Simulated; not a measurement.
# W_Al (+1) in a 72-atom cell of AlN (P6_3mc), part 2 of 2

One charge state (+1) of a substitutional impurity in AlN (P6_3mc), run in a cell of 72 host atoms with 1 Al taken out and 1 W put in.

Plane-wave PAW DFT, r2SCAN; relaxation and single points of a defect supercell at fixed charge in a uniform background.

So far: The starting structure; Geometry, r2SCAN.

### Step 2. Geometry, r2SCAN (continued)

Level of this step: plane-wave PAW DFT, r2SCAN; relaxation of all atoms of a defect supercell at fixed charge in a uniform background; PAW set soft_1.

The steps of the relaxation:

```tsv
step	energy less that of the first step (eV)	largest force component (eV/Å)
1	0.0000	3.7053
2	-2.1438	1.0845
3	-2.8317	0.8378
4	-2.9787	0.1256
5	-2.9874	0.0402
6	-2.9880	0.0378
7	-2.9881	0.0141
```

The atoms that moved most (Å, from the sites as typed, ahead of the random displacement, the mean shift of all atoms taken out):

```tsv
atom	dx	dy	dz	length
W34	0.143	0.052	-0.270	0.310
N35	0.111	-0.114	-0.037	0.163
N43	-0.054	0.133	-0.045	0.151
Al33	0.052	-0.032	-0.084	0.104
Al26	0.002	-0.091	0.044	0.101
N36	0.011	0.005	0.098	0.098
Al41	-0.003	0.062	-0.075	0.097
Al42	-0.069	0.035	0.041	0.087
```

The largest force component ends at 0.0141 eV/Å, within the tolerance of 0.02 eV/Å. The energy fell by 2.99 eV, counted from the randomly displaced start.

Neighbours of W34 at the end:

```tsv
atom	distance (Å)
N35	1.890
N43	1.920
N11	2.053
N40	2.124
N36	2.714
Al33	2.899
Al41	2.921
Al9	2.983
Al58	3.041
```

### Step 3. Levels and charges at this geometry

The relaxed structure is kept and the sampling changed to a 2×2×2 shifted mesh. This run also reports how far each state near the gap is spread.

The sampling is now a 2×2×2 shifted mesh.

Input file qp1.point/input.yaml:

```yaml
crystal:
  checkpoint: "../qp1.relax.run"
  host: checkpoint
total_charge: 1
basis:
  ecutwfc: 500
  xc_grid: 2
hamiltonian:
  xc: r2scan
  pseudopotentials: { kind: paw, paw: { folder: soft_1 } }
kpoints:
  mp_grid: { grid: [2, 2, 2], shift: [0.5, 0.5, 0.5] }
scf:
  occupations: { method: fermi_dirac, width: 0.01 }
  max_iter: 60
output:
  forces: true
  eigenvalues: true
  charged_corrections:
    epsilon: [4.49, 4.49, 4.72]
    static_epsilon: [8.15, 8.15, 9.65]
    defect_position: [0.444444, 0.555556, 0.499602]
  eigenstates: { localisation: true }
  populations: true
checkpoint:
  read: "../qp1.relax.run"
  write: "../qp1.point.run"
  compress: false
  write_wavefunctions: false
  write_every: 100000
```

Started as:

```bash
dft run input.yaml --threads 8 --pin off --max-ram 15073MiB --backend cpu --events-out ev --progress --plain --runs-dir out
```

Numbers of over 12 decimals in the logs are rounded to 6 here.

Log:

```text
[...]
crystal.checkpoint: the structure is that of <dir>, a `relax` run, at its step 7: its result, under r2scan at a charge of 1 e; 72 atoms read, 0 with a starting moment; crystal.structure_sha256 for this input is
[...]
Crystal: 72 atoms, lattice volume = 748.907 Å³
Basis set: ecut = 500 eV, 18913 PW (Γ), exchange–correlation on 144×144×150 points (8 copies of the dense FFT grid, shifted against one another)
Bands: 221, of which v1, the nominal top of the filled ones, is band 149 counted from 1 (148 counted from 0)
Symmetry: 1 space group operations
[...]
k-points: 4 of 8 (time reversal used)
[...]
SCF iter   7: F=-43286.845929 eV  HF=-43286.845929 eV  |F-HF|=8.85e-9  |Δ(HF+E_count)|=   1.01e-8  Δρ=1.81e-6  dr2=2.19e-8  dr2_τ=4.07e-9  ethr=3.36e-11  ⟨swp⟩=10.2  Hψ=3609  notcnv=0
SCF 1 converged in 7 iterations: F = -43286.845929 eV  dr2 = 2.19e-8
[...]
SCF converged after 7 iterations
Free energy (F): -43286.845929 eV
[...]
Internal energy: -43286.845929 eV  (E = F + TS)
E sigma→0 (E₀):  -43286.845929 eV
Fermi energy:    10.385059 eV
[...]
--- Forces (eV/Å), atoms counted from 1 ---
  atom   1  Al     0.02579006    -0.01604769    -0.02571852
  atom   2  Al     0.01445267     0.01580081    -0.00350932
  [... 6 atoms left out ...]
  atom   9  Al     0.02407834    -0.02502494    -0.04176302
  [... 1 atom left out ...]
  atom  11  N      0.10996206    -0.10543975     0.05288710
  [... 1 atom left out ...]
  atom  13  Al     0.01915718    -0.02033380    -0.01664466
  [... 20 atoms left out ...]
  atom  34  W     -0.19066283     0.15472790    -0.04999891
  atom  35  N      0.07704296    -0.05137033     0.03468810
  atom  36  N     -0.03705689     0.01931637     0.03114510
  atom  37  Al     0.03063176    -0.01965604    -0.01973611
  [... 2 atoms left out ...]
  atom  40  N     -0.02431724     0.01543208    -0.00071422
  [... 2 atoms left out ...]
  atom  43  N      0.07803078    -0.03694399     0.06518421
  [... 1 atom left out ...]
  atom  45  Al     0.02885659    -0.01147167    -0.01567399
  [... 27 atoms left out ...]
  max |Σ_I F_I| component: 5.64e-2 eV/Å
[...]
F Makov-Payne    = n/a  (the rows are of the electrons' constant alone; dft place-levels tells what screens the charge)
[...]
--- Band table (eV) ---
[...]
[... further k-points left out ...]
--- Löwdin populations: 72 sites ---
  site symbol       q [e]
     0     Al      1.8532
     1     Al      1.8691
  [... 6 atoms left out ...]
     8     Al      1.8773
  [... 1 atom left out ...]
    10      N      5.9418
  [... 1 atom left out ...]
    12     Al      1.8709
  [... 20 atoms left out ...]
    33      W     12.8101
    34      N      5.8649
    35      N      6.0332
    36     Al      1.8727
  [... 2 atoms left out ...]
    39      N      5.9344
  [... 2 atoms left out ...]
    42      N      5.8862
  [... 1 atom left out ...]
    44     Al      1.8726
  [... 27 atoms left out ...]
  spilling = 0.008129 (of n_electrons = 298.000000)
```

The job ended after 43 s (8 threads of Arm Neoverse V1, shared host; peak memory 4.1 GiB; 5.5 min of CPU time).

Under r2SCAN at a 2×2×2 shifted mesh the largest force component on this structure is 0.19 eV/Å, so it isn't at rest in these settings.

From eigenstates.tsv, first k-point; energies on the run's zero. The participation number counts the atoms that a state is spread over, of 72; bands count from 0.

```tsv
spin	band	energy (eV)	occupation	participation	largest share on	share
both	143	6.642	2.00	40.9	N47	0.04
both	144	6.780	2.00	42.3	N36	0.04
both	145	6.824	2.00	37.3	N23	0.05
both	146	6.881	2.00	37.0	N56	0.05
both	147	6.980	2.00	40.0	N24	0.04
both	148	10.181	2.00	2.8	W34	0.58
both	149	10.633	0.00	2.9	W34	0.56
both	150	11.564	0.00	5.6	W34	0.39
both	151	11.705	0.00	4.9	W34	0.42
both	152	12.322	0.00	6.2	W34	0.37
both	153	13.204	0.00	59.1	Al18	0.04
```

Under r2SCAN at the first k-point of a 2×2×2 shifted mesh, the highest filled state is spread over 3 of 72 atoms, and the lowest empty one, 0.45 eV above it, is spread over 3 of 72 atoms.

Löwdin populations of the atoms near the centre, and their excess over far atoms of the same element, which can also hold differences between inequivalent host sites (the log counts sites from 0):

```tsv
atom	distance from the centre (Å)	electrons	excess
W34	0.31	12.810	-
N40	1.85	5.934	-0.130
N11	1.97	5.942	-0.122
N43	2.04	5.886	-0.178
N35	2.04	5.865	-0.199
N36	2.98	6.033	-0.031
Al13	3.06	1.871	0.016
Al45	3.07	1.873	0.018
```

From the caveats of place-levels on the r2SCAN run of this state at a 2×2×2 shifted mesh, each cut to its opening words:

- charge +1: its displacements don't fall off away from the defect: farther atoms stand 0.014 Å off the host's places

### Step 4. Results

```
charge                                                                 : +1
total moment                                                           : none, the run has no spin polarisation
energy over the lowest state of this charge, uncorrected               : 0.78 eV
energy gained in the first finished relaxation of this state as set up : 2.99 eV, from the randomly displaced start
largest displacement from the ideal sites                              : 0.31 Å
neighbours of W34                                                      : N 1.89, N 1.92, N 2.05, N 2.12, N 2.71, Al 2.90, Al 2.92 Å
correction by place-levels, image charge and alignment (r2SCAN)        : 0.58 eV
move of W34 off its site                                               : 0.31 Å
highest filled state at the first k-point                              : spread over 3 of 72 atoms
lowest empty state at the first k-point                                : 0.45 eV above it, spread over 3 of 72 atoms
```

**Reading.** At charge +1 the cell relaxes by 2.99 eV from its start (a figure that depends in part on that start) in its first finished relaxation; after the last one (r2SCAN) atoms stand up to 0.31 Å from the ideal sites; at the first k-point the highest filled state is spread over 3 of 72 atoms and the lowest empty one lies 0.45 eV above it. place-levels (r2SCAN) holds charge +1 at 2 μB (lowest) and 0 μB (0.78 eV over the lowest), and puts (+2/+1) at 1.75 eV and (+1/0) at 3.50 eV above the valence top, with a gap of 4.88 eV. Another run of this charge, with another spin or start, lies 0.78 eV lower under r2SCAN at a 2×2×2 shifted mesh, so this is not the ground state. The energy fell by 2.988 eV from the randomly displaced start; against the sites as typed, W34 ends farthest off, by 0.31 Å, once the mean shift is taken out. What this leaves open: r2SCAN makes the gap too small and tends to spread out bound carriers; spin–orbit coupling, which can matter with heavy atoms, is left out; force components of up to 0.19 eV/Å remain in a run at the final settings.

[Logs are printed without paths, hosts, clocks, repeated set-up lines and the standing remarks that a program may print on its own settings, such as how far it seeks lower states.]

[Hosts, paths, dates, database ids (printed as entryN), source tags and the programs' standing remarks are cut or masked in the printed files.]

[A defect's name tells the site on which it was built; relaxed atoms can leave that site.]

[For some hosts the program warned that the k-mesh of the response run may be too coarse for force constants and the static dielectric constant; such warnings are not shown here.]
